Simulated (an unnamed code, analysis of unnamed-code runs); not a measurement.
# Si (Fd-3m): Au_Si, q = −1

Aim: the structure, spin and electronic states of Au_Si in Si (Fd-3m) with charge −1. The model is a cell of 64 host atoms with 1 Si taken out and 1 Au put in.

Method: plane-wave PAW DFT, PBE; relaxation and single points of a defect supercell at fixed charge in a uniform background, in the unnamed code.

## Step 1: Set-up

The cell holds 64 atoms: 63 Si and 1 Au. Cell: a = 10.940 Å, b = 10.940 Å, c = 10.940 Å, α = 90.0°, β = 90.0°, γ = 90.0°. It derives from Si (space group Fd-3m). Nearest the centre at fractional (0.500, 0.500, 0.500): Au57 at 0.00 Å, Si16 at 2.37 Å, Si38 at 2.37 Å, Si23 at 2.37 Å, Si61 at 2.37 Å, Si28 at 3.87 Å, Si19 at 3.87 Å, Si12 at 3.87 Å. The cell carries charge −1.

The host's dielectric constants go in as inputs: 12.98 for the electrons alone, 12.98 with the ions, from a response run on this crystal (DFPT, PBE) at that run's own cell.

The cell's shortest repeat is 10.9 Å.

The run is spin-polarised, with the moment locked to 2 μB.

## Step 2: Relaxation, PBE

Random displacements of about 0.05 Å break the site symmetry at the start, so that the relaxation can reach a distorted minimum if there is one. Forces are taken at the zone centre alone. The cell holds 1 electron more than the neutral one, with a uniform background that keeps it neutral on the whole. The moment is locked at 2 μB to get this spin state; other moments, where tried, are runs of their own.

File qm1_M2.relax_smeared/input.yaml:

```yaml
crystal:
  lattice:
    - [10.93964194, 0.0, 0.0]
    - [0.0, 10.93964194, 0.0]
    - [0.0, 0.0, 10.93964194]
  atoms:
    - { symbol: Si, position: [0.0, 0.0, 0.0] }
    - { symbol: Si, position: [0.0, 0.25, 0.25] }
    - { symbol: Si, position: [0.25, 0.0, 0.25] }
    - { symbol: Si, position: [0.25, 0.25, 0.0] }
    - { symbol: Si, position: [0.125, 0.125, 0.125] }
    - { symbol: Si, position: [0.125, 0.375, 0.375] }
    - { symbol: Si, position: [0.375, 0.125, 0.375] }
    - { symbol: Si, position: [0.375, 0.375, 0.125] }
    - { symbol: Si, position: [0.0, 0.0, 0.5] }
    - { symbol: Si, position: [0.0, 0.25, 0.75] }
    - { symbol: Si, position: [0.25, 0.0, 0.75] }
    - { symbol: Si, position: [0.25, 0.25, 0.5] }
    - { symbol: Si, position: [0.125, 0.125, 0.625] }
    - { symbol: Si, position: [0.125, 0.375, 0.875] }
    - { symbol: Si, position: [0.375, 0.125, 0.875] }
    - { symbol: Si, position: [0.375, 0.375, 0.625] }
    - { symbol: Si, position: [0.0, 0.5, 0.0] }
    - { symbol: Si, position: [0.0, 0.75, 0.25] }
    - { symbol: Si, position: [0.25, 0.5, 0.25] }
    - { symbol: Si, position: [0.25, 0.75, 0.0] }
    - { symbol: Si, position: [0.125, 0.625, 0.125] }
    - { symbol: Si, position: [0.125, 0.875, 0.375] }
    - { symbol: Si, position: [0.375, 0.625, 0.375] }
    - { symbol: Si, position: [0.375, 0.875, 0.125] }
    - { symbol: Si, position: [0.0, 0.5, 0.5] }
    - { symbol: Si, position: [0.0, 0.75, 0.75] }
    - { symbol: Si, position: [0.25, 0.5, 0.75] }
    - { symbol: Si, position: [0.25, 0.75, 0.5] }
    - { symbol: Si, position: [0.125, 0.625, 0.625] }
    - { symbol: Si, position: [0.125, 0.875, 0.875] }
    - { symbol: Si, position: [0.375, 0.625, 0.875] }
    - { symbol: Si, position: [0.375, 0.875, 0.625] }
    - { symbol: Si, position: [0.5, 0.0, 0.0] }
    - { symbol: Si, position: [0.5, 0.25, 0.25] }
    - { symbol: Si, position: [0.75, 0.0, 0.25] }
    - { symbol: Si, position: [0.75, 0.25, 0.0] }
    - { symbol: Si, position: [0.625, 0.125, 0.125] }
    - { symbol: Si, position: [0.625, 0.375, 0.375] }
    - { symbol: Si, position: [0.875, 0.125, 0.375] }
    - { symbol: Si, position: [0.875, 0.375, 0.125] }
    - { symbol: Si, position: [0.5, 0.0, 0.5] }
    - { symbol: Si, position: [0.5, 0.25, 0.75] }
    - { symbol: Si, position: [0.75, 0.0, 0.75] }
    - { symbol: Si, position: [0.75, 0.25, 0.5] }
    - { symbol: Si, position: [0.625, 0.125, 0.625] }
    - { symbol: Si, position: [0.625, 0.375, 0.875] }
    - { symbol: Si, position: [0.875, 0.125, 0.875] }
    - { symbol: Si, position: [0.875, 0.375, 0.625] }
    - { symbol: Si, position: [0.5, 0.5, 0.0] }
    - { symbol: Si, position: [0.5, 0.75, 0.25] }
    - { symbol: Si, position: [0.75, 0.5, 0.25] }
    - { symbol: Si, position: [0.75, 0.75, 0.0] }
    - { symbol: Si, position: [0.625, 0.625, 0.125] }
    - { symbol: Si, position: [0.625, 0.875, 0.375] }
    - { symbol: Si, position: [0.875, 0.625, 0.375] }
    - { symbol: Si, position: [0.875, 0.875, 0.125] }
    - { symbol: Au, position: [0.5, 0.5, 0.5] }
    - { symbol: Si, position: [0.5, 0.75, 0.75] }
    - { symbol: Si, position: [0.75, 0.5, 0.75] }
    - { symbol: Si, position: [0.75, 0.75, 0.5] }
    - { symbol: Si, position: [0.625, 0.625, 0.625] }
    - { symbol: Si, position: [0.625, 0.875, 0.875] }
    - { symbol: Si, position: [0.875, 0.625, 0.875] }
    - { symbol: Si, position: [0.875, 0.875, 0.625] }
  host:
    repeats: [2, 2, 2]
    atoms:
      - { symbol: Si, position: [0.0, 0.0, 0.0] }
      - { symbol: Si, position: [0.0, 0.5, 0.5] }
      # ... 6 more atoms of the perfect host
total_charge: -1
basis:
  ecutwfc: 420
  xc_grid: 2
hamiltonian:
  xc: pbe
kpoints:
  mp_grid: { grid: [1, 1, 1] }
magnetization:
  spin_polarized: true
  initial_magnetization: 2
  spin_locking: { lock_magnetization: hard }
scf:
  occupations: { method: fermi_dirac, width: 0.01 }
  max_iter: 80
output:
  forces: true
  charged_corrections:
    epsilon: 12.98
    static_epsilon: 12.98
    defect_position: [0.5, 0.5, 0.5]
relax:
  f_tol: 0.01
  max_steps: 80
  random_displacement: { amplitude: 0.05, seed: 5716 }
checkpoint:
  write: "../qm1_M2.relax_smeared.run"
  compress: false
  write_wavefunctions: true
  write_every: 100000
```

Launch:

```console
> dft run input.yaml --threads 4 --pin off --max-ram 8478MiB --backend cpu --events-out ev --progress --plain --runs-dir out
```

Numbers of over 12 decimals in the logs are rounded to 6 here.

Output:

```text
[... repeated set-up lines and file paths are left out, and long positions are rounded to six places ...]
Engine: dft, aarch64-unknown-linux-gnu
Pseudopotentials: kind: paw
Pseudopotential: Si, paw, valence charge 4, recommended cutoff 420 eV (normal), Si.paw
Pseudopotential: Au, paw, valence charge 19, recommended cutoff 420 eV (normal), Au.paw
Functional definition: PBE
  parameter kappa = 0.804
  parameter beta = 0.066725
  exchange = pbe_x(kappa = kappa, mu = beta*pi^2/3)
  correlation = pbe_c(beta = beta)
Crystal: 64 atoms, lattice volume = 1309.210 Å³
Basis set: ecut = 420 eV, 25677 PW (Γ), exchange–correlation on 150×150×150 points (8 copies of the dense FFT grid, shifted against one another)
Bands: 201, of which v1, the nominal top of the filled ones, is band 136 counted from 1 (135 counted from 0)
Symmetry: 1 space group operations
k-points: 1
Non-local potential: Si, projectors of the file, l = 0: 2, l = 1: 2, l = 2: 2
Non-local potential: Au, projectors of the file, l = 0: 3, l = 1: 2, l = 2: 2, l = 3: 1
PAW form: soft (Blöchl's): semilocal exchange-correlation on the pseudo side does not see the compensation charge
PAW one-centre angular grid: Si, 110 points (default); XC on 64 Gauss nodes
PAW one-centre angular grid: Au, 590 points (default); XC on 64 Gauss nodes
Initial density: superposition of atomic densities (chi_scale 0.1, normalization cell, long waves kept (reshape's long-wave potential 0.41 eV rms))
Starting moments: Σ|m| = 2 μB on 64 of 64 sites
Initial wavefunctions: pseudopotential atomic-orbital guess
Functional: x = pbe(κ = 0.804, μ = 0.219515), c = pbe(β = 0.066725)
SCF iter   1: F=—  HF=-53239.487653 eV  |F-HF|=—  |Δ(HF+E_count)|=         —  Δρ=6.03e-2 (↑6.02e-2 ↓6.03e-2)  dr2=7.13e2  dr2_m=5.50e-3  M=2.000 μB ∫|m|=2.000 μB  β_m=0.30  ethr=3.10e-3  ⟨swp⟩=7.0  Hψ=2006  notcnv=0  defer=46
preconditioner: auto → Kerker (q_TF=auto, 2.100 Å⁻¹)  [metal: Δε(μ)=0.011 eV  Ē_g=7.945 eV  σ=0.010 eV  W_gap=0.27  n_scr=202 (ndim 8)  ℏωp=16.7 eV  f_vac=0.000  D(μ)=94.37/eV (n_scr^D=1020)]
spin=Collinear: Kerker preconditioning applied to the charge; magnetization (m = ρ↑ − ρ↓) channel mixes plain (no charge-response kernel on spin).
SCF iter   2: F=—  HF=-53195.270652 eV  |F-HF|=—  |Δ(HF+E_count)|=    4.42e1  Δρ=2.01e-2 (↑1.97e-2 ↓2.01e-2)  dr2=3.95e1  dr2_m=4.22e-3  M=2.000 μB ∫|m|=2.000 μB  β_m=0.30  ethr=3.10e-3  ⟨swp⟩=6.0  Hψ=2116  notcnv=0  defer=114
SCF iter   3: F=—  HF=-53192.467926 eV  |F-HF|=—  |Δ(HF+E_count)|=    2.80e0  Δρ=1.46e-2 (↑1.43e-2 ↓1.46e-2)  dr2=1.70e1  dr2_m=5.98e-3  M=2.000 μB ∫|m|=2.005 μB  β_m=0.59  ethr=3.10e-3  ⟨swp⟩=11.5  Hψ=1781  notcnv=0  defer=98
SCF iter   4: F=—  HF=-53189.953360 eV  |F-HF|=—  |Δ(HF+E_count)|=    2.51e0  Δρ=4.63e-3 (↑4.63e-3 ↓4.59e-3)  dr2=3.81e0  dr2_m=3.07e-3  M=2.000 μB ∫|m|=2.106 μB  β_m=0.61  ethr=3.10e-3  ⟨swp⟩=3.0  Hψ=610  notcnv=0  defer=98
SCF iter   5: F=—  HF=-53189.692180 eV  |F-HF|=—  |Δ(HF+E_count)|=   2.61e-1  Δρ=1.86e-3 (↑1.86e-3 ↓1.70e-3)  dr2=3.63e-1  dr2_m=5.81e-3  M=2.000 μB ∫|m|=2.159 μB  β_m=0.72  ethr=1.40e-3  ⟨swp⟩=1.5  Hψ=465  notcnv=0  defer=98
SCF iter   6: F=—  HF=-53189.769253 eV  |F-HF|=—  |Δ(HF+E_count)|=   7.71e-2  Δρ=1.15e-3 (↑1.15e-3 ↓8.38e-4)  dr2=7.34e-2  dr2_m=2.34e-3  M=2.000 μB ∫|m|=2.146 μB  β_m=0.86  ethr=1.33e-4  ⟨swp⟩=14.0  Hψ=1191  notcnv=0  defer=102
SCF iter   7: F=—  HF=-53189.807784 eV  |F-HF|=—  |Δ(HF+E_count)|=   3.85e-2  Δρ=6.09e-4 (↑2.57e-4 ↓6.09e-4)  dr2=2.49e-2  dr2_m=7.64e-4  M=2.000 μB ∫|m|=2.162 μB  β_m=0.79  ethr=2.70e-5  ⟨swp⟩=6.0  Hψ=706  notcnv=0  defer=100
SCF iter   8: F=—  HF=-53189.807664 eV  |F-HF|=—  |Δ(HF+E_count)|=   1.20e-4  Δρ=2.46e-4 (↑1.68e-4 ↓2.46e-4)  dr2=4.36e-3  dr2_m=1.94e-4  M=2.000 μB ∫|m|=2.179 μB  β_m=0.88  ethr=9.14e-6  ⟨swp⟩=4.5  Hψ=607  notcnv=0  defer=99
SCF iter   9: F=—  HF=-53189.808144 eV  |F-HF|=—  |Δ(HF+E_count)|=   4.80e-4  Δρ=1.23e-4 (↑9.06e-5 ↓1.23e-4)  dr2=9.09e-4  dr2_m=6.85e-5  M=2.000 μB ∫|m|=2.200 μB  β_m=0.94  ethr=1.60e-6  ⟨swp⟩=2.5  Hψ=491  notcnv=0  defer=98
SCF iter  10: F=—  HF=-53189.807660 eV  |F-HF|=—  |Δ(HF+E_count)|=   4.83e-4  Δρ=8.00e-5 (↑3.21e-5 ↓8.00e-5)  dr2=4.37e-4  dr2_m=2.36e-5  M=2.000 μB ∫|m|=2.234 μB  β_m=0.97  ethr=3.34e-7  ⟨swp⟩=3.0  Hψ=714  notcnv=0  defer=98
SCF iter  11: F=—  HF=-53189.807705 eV  |F-HF|=—  |Δ(HF+E_count)|=   4.42e-5  Δρ=3.81e-5 (↑2.07e-5 ↓3.81e-5)  dr2=3.90e-5  dr2_m=7.49e-6  M=2.000 μB ∫|m|=2.246 μB  β_m=0.99  ethr=1.61e-7  ⟨swp⟩=2.5  Hψ=479  notcnv=0  defer=98
SCF iter  12: F=—  HF=-53189.807744 eV  |F-HF|=—  |Δ(HF+E_count)|=   3.90e-5  Δρ=1.82e-5 (↑1.17e-5 ↓1.82e-5)  dr2=2.81e-5  dr2_m=1.14e-6  M=2.000 μB ∫|m|=2.261 μB  β_m=0.99  ethr=1.43e-8  ⟨swp⟩=4.0  Hψ=591  notcnv=0  defer=98
SCF iter  13: F=—  HF=-53189.807747 eV  |F-HF|=—  |Δ(HF+E_count)|=   3.35e-6  Δρ=9.27e-6 (↑6.38e-6 ↓9.27e-6)  dr2=7.37e-6  dr2_m=2.17e-7  M=2.000 μB ∫|m|=2.264 μB  β_m=0.85  ethr=1.03e-8  ⟨swp⟩=2.5  Hψ=572  notcnv=0  defer=98
SCF iter  14: F=—  HF=-53189.807747 eV  |F-HF|=—  |Δ(HF+E_count)|=   4.99e-7  Δρ=3.75e-6 (↑2.16e-6 ↓3.75e-6)  dr2=5.14e-7  dr2_m=7.23e-8  M=2.000 μB ∫|m|=2.266 μB  β_m=0.88  ethr=9.19e-10  ⟨swp⟩=6.0  Hψ=1126  notcnv=0
SCF iter  15: F=-53189.807747 eV  HF=-53189.807747 eV  |F-HF|=6.69e-10  |Δ(HF+E_count)|=   3.23e-7  Δρ=1.05e-6 (↑7.71e-7 ↓1.05e-6)  dr2=4.70e-8  dr2_m=6.21e-9  M=2.000 μB ∫|m|=2.267 μB  ethr=1.89e-10  ⟨swp⟩=5.5  Hψ=957  notcnv=0
SCF 1 converged in 15 iterations: F = -53189.807747 eV  dr2 = 4.70e-8
  greatest PAW one-centre occupation: 1.000 electrons in one spin orbital (limit 2), on the Au atom at site 56 (counted from 0), in its partial waves of l = 0
relax step   1: F+E_penalty+E_count = -53189.80774683 eV  Δ(F+E_penalty+E_count) = +0.000e0 eV  max|allowed force component| = 1.223e0 eV/Å  Δτ_max = 0.0000 Å  (15 SCF iters, dr2 threshold 2.50e-6 eV, accepted)
[... the SCF cycles and remarks between the steps are left out from here to the last step ...]
relax step   2: F+E_penalty+E_count = -53190.80610861 eV  Δ(F+E_penalty+E_count) = -9.984e-1 eV  max|allowed force component| = 3.518e-1 eV/Å  Δτ_max = 0.0762 Å  (8 SCF iters, dr2 threshold 9.35e-5 eV, accepted)
relax step   3: F+E_penalty+E_count = -53190.71477802 eV  Δ(F+E_penalty+E_count) = +9.133e-2 eV  max|allowed force component| = 6.776e-1 eV/Å  Δτ_max = 0.2000 Å  (10 SCF iters, dr2 threshold 7.73e-6 eV, rejected (line search))
relax step   4: F+E_penalty+E_count = -53190.89789315 eV  Δ(F+E_penalty+E_count) = -9.178e-2 eV  max|allowed force component| = 1.086e-1 eV/Å  Δτ_max = 0.0521 Å  (12 SCF iters, accepted)
relax step   5: F+E_penalty+E_count = -53190.87643080 eV  Δ(F+E_penalty+E_count) = +2.146e-2 eV  max|allowed force component| = 3.142e-1 eV/Å  Δτ_max = 0.1000 Å  (9 SCF iters, dr2 threshold 9.76e-7 eV, rejected (line search))
relax step   6: F+E_penalty+E_count = -53190.90870995 eV  Δ(F+E_penalty+E_count) = -1.082e-2 eV  max|allowed force component| = 5.667e-2 eV/Å  Δτ_max = 0.0305 Å  (10 SCF iters, accepted)
relax step   7: F+E_penalty+E_count = -53190.90901890 eV  Δ(F+E_penalty+E_count) = -3.090e-4 eV  max|allowed force component| = 1.244e-1 eV/Å  Δτ_max = 0.0410 Å  (9 SCF iters, dr2 threshold 3.06e-7 eV, accepted)
relax step   8: F+E_penalty+E_count = -53190.91309801 eV  Δ(F+E_penalty+E_count) = -4.079e-3 eV  max|allowed force component| = 3.362e-2 eV/Å  Δτ_max = 0.0215 Å  (7 SCF iters, dr2 threshold 4.21e-6 eV, accepted)
relax step   9: F+E_penalty+E_count = -53190.90900585 eV  Δ(F+E_penalty+E_count) = +4.092e-3 eV  max|allowed force component| = 7.243e-2 eV/Å  Δτ_max = 0.0567 Å  (10 SCF iters, rejected (line search))
relax step  10: F+E_penalty+E_count = -53190.91449712 eV  Δ(F+E_penalty+E_count) = -1.399e-3 eV  max|allowed force component| = 1.318e-2 eV/Å  Δτ_max = 0.0168 Å  (10 SCF iters, accepted)
SCF iter   1: F=—  HF=-53190.915332 eV  |F-HF|=—  |Δ(HF+E_count)|=         —  Δρ=6.49e-5 (↑6.49e-5 ↓6.11e-5)  dr2=2.33e-4  dr2_m=1.46e-6  M=2.000 μB ∫|m|=2.243 μB  β_m=0.30  ethr=2.60e-6  ⟨swp⟩=4.5  Hψ=845  notcnv=0  defer=96
SCF iter   2: F=—  HF=-53190.915309 eV  |F-HF|=—  |Δ(HF+E_count)|=   2.29e-5  Δρ=4.63e-5 (↑4.63e-5 ↓4.28e-5)  dr2=9.51e-5  dr2_m=8.44e-7  M=2.000 μB ∫|m|=2.243 μB  β_m=0.58  ethr=8.56e-8  ⟨swp⟩=2.0  Hψ=568  notcnv=0  defer=96
SCF iter   3: F=—  HF=-53190.914598 eV  |F-HF|=—  |Δ(HF+E_count)|=   7.11e-4  Δρ=1.01e-5 (↑1.01e-5 ↓8.85e-6)  dr2=5.25e-6  dr2_m=1.10e-7  M=2.000 μB ∫|m|=2.243 μB  β_m=0.68  ethr=3.50e-8  ⟨swp⟩=2.0  Hψ=576  notcnv=0  defer=96
SCF iter   4: F=—  HF=-53190.914598 eV  |F-HF|=—  |Δ(HF+E_count)|=   4.24e-7  Δρ=5.21e-6 (↑5.21e-6 ↓4.30e-6)  dr2=3.10e-6  dr2_m=2.82e-8  M=2.000 μB ∫|m|=2.243 μB  β_m=0.65  ethr=1.93e-9  ⟨swp⟩=2.0  Hψ=576  notcnv=0  defer=96
SCF iter   5: F=—  HF=-53190.914598 eV  |F-HF|=—  |Δ(HF+E_count)|=   1.24e-7  Δρ=1.64e-6 (↑1.64e-6 ↓1.15e-6)  dr2=1.27e-7  dr2_m=7.96e-9  M=2.000 μB ∫|m|=2.243 μB  β_m=0.69  ethr=1.14e-9  ⟨swp⟩=2.0  Hψ=480  notcnv=0  defer=96
iter 6 did not close the SCF: its close was put off for a magnetic moment that had not settled (scf_convergence_deferred on its scf_iter line)
SCF iter   6: F=-53190.914598 eV  HF=-53190.914598 eV  |F-HF|=1.27e-8  |Δ(HF+E_count)|=   5.44e-8  Δρ=6.82e-7 (↑6.82e-7 ↓6.28e-7)  dr2=1.67e-8  dr2_m=2.55e-9  M=2.000 μB ∫|m|=2.243 μB  β_m=0.85  ethr=3.68e-11  ⟨swp⟩=4.0  Hψ=988  notcnv=0
SCF iter   7: F=-53190.914598 eV  HF=-53190.914598 eV  |F-HF|=5.31e-10  |Δ(HF+E_count)|=   2.09e-8  Δρ=2.03e-7 (↑2.03e-7 ↓1.79e-7)  dr2=2.11e-9  dr2_m=1.95e-10  M=2.000 μB ∫|m|=2.243 μB  ethr=6.14e-12  ⟨swp⟩=2.0  Hψ=994  notcnv=0
SCF 11 converged in 7 iterations: F = -53190.914598 eV  dr2 = 2.11e-9
relax step  11: F+E_penalty+E_count = -53190.91459826 eV  Δ(F+E_penalty+E_count) = -1.011e-4 eV  max|allowed force component| = 5.747e-3 eV/Å  Δτ_max = 0.0035 Å  (7 SCF iters, accepted)
NSCF: frozen V_eff on 1 k-points
the band table was solved once a step of the walk had ended and its energy, with any forces and stress, was formed, with the checks that follow a solve (2138 applications of the Hamiltonian). They found nothing against the state; [...]
SCF converged after 7 iterations
Stability checked in part: among states of this total moment the steps that led to this state did not find it unstable. No probe was made; neither looks for a lower state of another moment (fixed_total_moment; see scf.lower_state_search)
Magnetization: 2.0000 μB (137.0000 up, 135.0000 down)
Absolute magnetization: 2.2519 μB (∫|ρ↑−ρ↓|, with the PAW one-centre terms)
Spin contamination: 0.0282 ħ² per cell (⟨S²⟩ above its minimum at these occupations)
Per-site moments (μB) at R_I (Å): [(0.00603782, 0.979739), (-0.00111451, 0.975628), (0.00266366, 0.975190), [... 61 left out ...]
Free energy (F): -53190.914598 eV
Harris-Foulkes:  -53190.914598 eV  (|F-HF|=5.31e-10)
Internal energy: -53190.914445 eV  (E = F + TS)
E sigma→0 (E₀):  -53190.914522 eV
Entropy (-TS):   -0.000153 eV (-0.002 meV/atom)
Fermi energy:    6.865129 (↑ 6.865689, ↓ 6.863344) eV
--- Per-component energies (eV) ---
  E_band       = -178.357880
  E_kinetic    = 3160.151820
  E_local      = -6242.592572  (includes V_loc(G=0)·N_el)
  E_nonlocal   = 1700.732692
  E_hartree    = 2472.964901
  E_xc         = -3708.609450
  E_vxc        = -3225.412618  (∫ρ·V_xc dr)
  E_paw        = -42012.471993  (= ΣΔE_a)
  E_vpaw       = -517.169182  (= ΣTr[D̂ρ^β])
  E_aug_tail   = 0.001893  (compensation charges beyond the density's cutoff)
  E_ewald      = -8561.091737
  E_smearing   = -0.000153  (= −TS)
  E_closure    = -0.000000  (closes the sum)
  E_deformation_potential = -12.437741  (in the stress; not in F)
  Σ components = -53190.914598   (vs F -53190.914598, Δ=0.00e0)
--- Forces (eV/Å), atoms counted from 1 ---
  atom   1  Si     0.00169830    -0.00330915    -0.00130435
  atom   2  Si     0.00309242     0.00166954    -0.00021300
  [... 9 atoms left out ...]
  atom  12  Si     0.00041437     0.00022191     0.00118988
  [... 3 atoms left out ...]
  atom  16  Si    -0.00383373     0.00063890     0.00162292
  [... 2 atoms left out ...]
  atom  19  Si    -0.00056396    -0.00076822     0.00024382
  [... 3 atoms left out ...]
  atom  23  Si    -0.00098330     0.00015091     0.00215466
  [... 4 atoms left out ...]
  atom  28  Si     0.00016750     0.00048108    -0.00288329
  [... 9 atoms left out ...]
  atom  38  Si     0.00170491    -0.00090303    -0.00149296
  [... 3 atoms left out ...]
  atom  42  Si    -0.00193783     0.00047049    -0.00031449
  [... 1 atom left out ...]
  atom  44  Si     0.00053265     0.00025366    -0.00069003
  [... 12 atoms left out ...]
  atom  57  Au     0.00323424    -0.00574602    -0.00181983
  [... 3 atoms left out ...]
  atom  61  Si    -0.00123508    -0.00008517    -0.00144965
  [... 3 atoms left out ...]
  max |Σ_I F_I| component: 4.68e-5 eV/Å
--- Charged-cell corrections in eV (Makov–Payne, q = -1.000 e, ε = 12.980) ---
  F (periodic)     = -53190.914598  (uncorrected; the corrections below are reported, never added to it)
  E_corr1          = +0.143863  (monopole, q²α_M/2εL)
  F Makov-Payne    = -53190.770735  (F + E_corr1; no measured alignment; for a localised charge, not one spread in a band: unchecked)
  no potential alignment in this run, which stands beside a crystal: run the host's input off dft write-host-input, and read the two finished runs by dft place-levels (neither reads a slab, a wire or a sheet, whose cell leaves a vacuum)
--- Band table (eV) ---
  k-point 0 ↑: bands = ["-99.8749", "-51.2946", "-51.2652", "-51.2650", [... 193 left out ...] "10.8831", "10.8913", "10.9035", "10.9113"]
  k-point 0 ↓: bands = ["-99.8175", "-51.2227", "-51.2081", "-51.2077", [... 193 left out ...] "10.9006", "10.9074", "10.9179", "10.9265"]
--- Relaxed structure (11 steps of the walk, 8 accepted, 0 SCFs on fresh bases) ---
  F+E_penalty+E_count = -53190.91459826 eV   max|allowed force component| = 5.747e-3 eV/Å
  atoms:
    - { symbol: Si, position: [4.338012550699596e-6, 0.000806, -0.000424] }
    - { symbol: Si, position: [-0.000839, 0.249108, 0.248328] }
    [... 9 atoms left out ...]
    - { symbol: Si, position: [0.247646, 0.249534, 0.500723] }
    [... 3 atoms left out ...]
    - { symbol: Si, position: [0.367472, 0.376037, 0.623618] }
    [... 2 atoms left out ...]
    - { symbol: Si, position: [0.246951, 0.501126, 0.248327] }
    [... 3 atoms left out ...]
    - { symbol: Si, position: [0.365727, 0.625661, 0.373789] }
    [... 4 atoms left out ...]
    - { symbol: Si, position: [0.246671, 0.751196, 0.498131] }
    [... 9 atoms left out ...]
    - { symbol: Si, position: [0.632206, 0.376508, 0.375716] }
    [... 3 atoms left out ...]
    - { symbol: Si, position: [0.497070, 0.253070, 0.746181] }
    [... 1 atom left out ...]
    - { symbol: Si, position: [0.752327, 0.249662, 0.498056] }
    [... 12 atoms left out ...]
    - { symbol: Au, position: [0.499882, 0.503265, 0.500038] }
    [... 3 atoms left out ...]
    - { symbol: Si, position: [0.634744, 0.625895, 0.625295] }
    [... 3 atoms left out ...]
```

It took 3.3 min on 4 threads of Arm Neoverse V2, shared host; peak memory 1.8 GiB.

The steps of the relaxation:

| step | energy less that of the first step (eV) | largest force component (eV/Å) |
| --- | --- | --- |
| 1 | 0.0000 | 1.2229 |
| 2 | -0.9984 | 0.3518 |
| 3 | -0.9070 | 0.6776 |
| 4 | -1.0901 | 0.1086 |
| 5 | -1.0687 | 0.3142 |
| 6 | -1.1010 | 0.0567 |
| 7 | -1.1013 | 0.1244 |
| 8 | -1.1054 | 0.0336 |
| 9 | -1.1013 | 0.0724 |
| 10 | -1.1067 | 0.0132 |
| 11 | -1.1069 | 0.0057 |

Relaxation steps 3, 5, 9 were tried and not accepted.

The atoms that moved most (Å, from the sites as typed, ahead of the random displacement, the mean shift of all atoms taken out):

| atom | dx | dy | dz | length |
| --- | --- | --- | --- | --- |
| Si61 | 0.106 | 0.006 | 0.009 | 0.107 |
| Si23 | -0.102 | 0.003 | -0.008 | 0.102 |
| Si16 | -0.083 | 0.007 | -0.010 | 0.084 |
| Si38 | 0.078 | 0.012 | 0.013 | 0.081 |
| Si34 | 0.033 | 0.032 | 0.036 | 0.058 |
| Si42 | -0.032 | 0.029 | -0.036 | 0.057 |
| Si58 | 0.033 | -0.034 | -0.029 | 0.056 |
| Si50 | -0.032 | -0.035 | 0.027 | 0.055 |

The largest force component ends at 0.0057 eV/Å, within the tolerance of 0.01 eV/Å. The energy fell by 1.11 eV, counted from the randomly displaced start.

Neighbours of Au57 at the end:

| atom | distance (Å) |
| --- | --- |
| Si61 | 2.419 |
| Si23 | 2.420 |
| Si16 | 2.421 |
| Si38 | 2.422 |
| Si58 | 3.797 |
| Si50 | 3.806 |
| Si42 | 3.840 |
| Si34 | 3.846 |
| Si28 | 3.877 |
| Si60 | 3.881 |
| Si27 | 3.890 |
| Si51 | 3.899 |
| Si59 | 3.899 |
| Si19 | 3.904 |

(Continued in part 2 of 2.)

[Logs are printed without paths, hosts, clocks, repeated set-up lines and the standing remarks that a program may print on its own settings, such as how far it seeks lower states.]

[Hosts, paths, dates, database ids (printed as entryN), source tags and the programs' standing remarks are cut or masked in the printed files.]

[A defect's name tells the site on which it was built; relaxed atoms can leave that site.]

[For some hosts the program warned that the k-mesh of the response run may be too coarse for force constants and the static dielectric constant; such warnings are not shown here.]
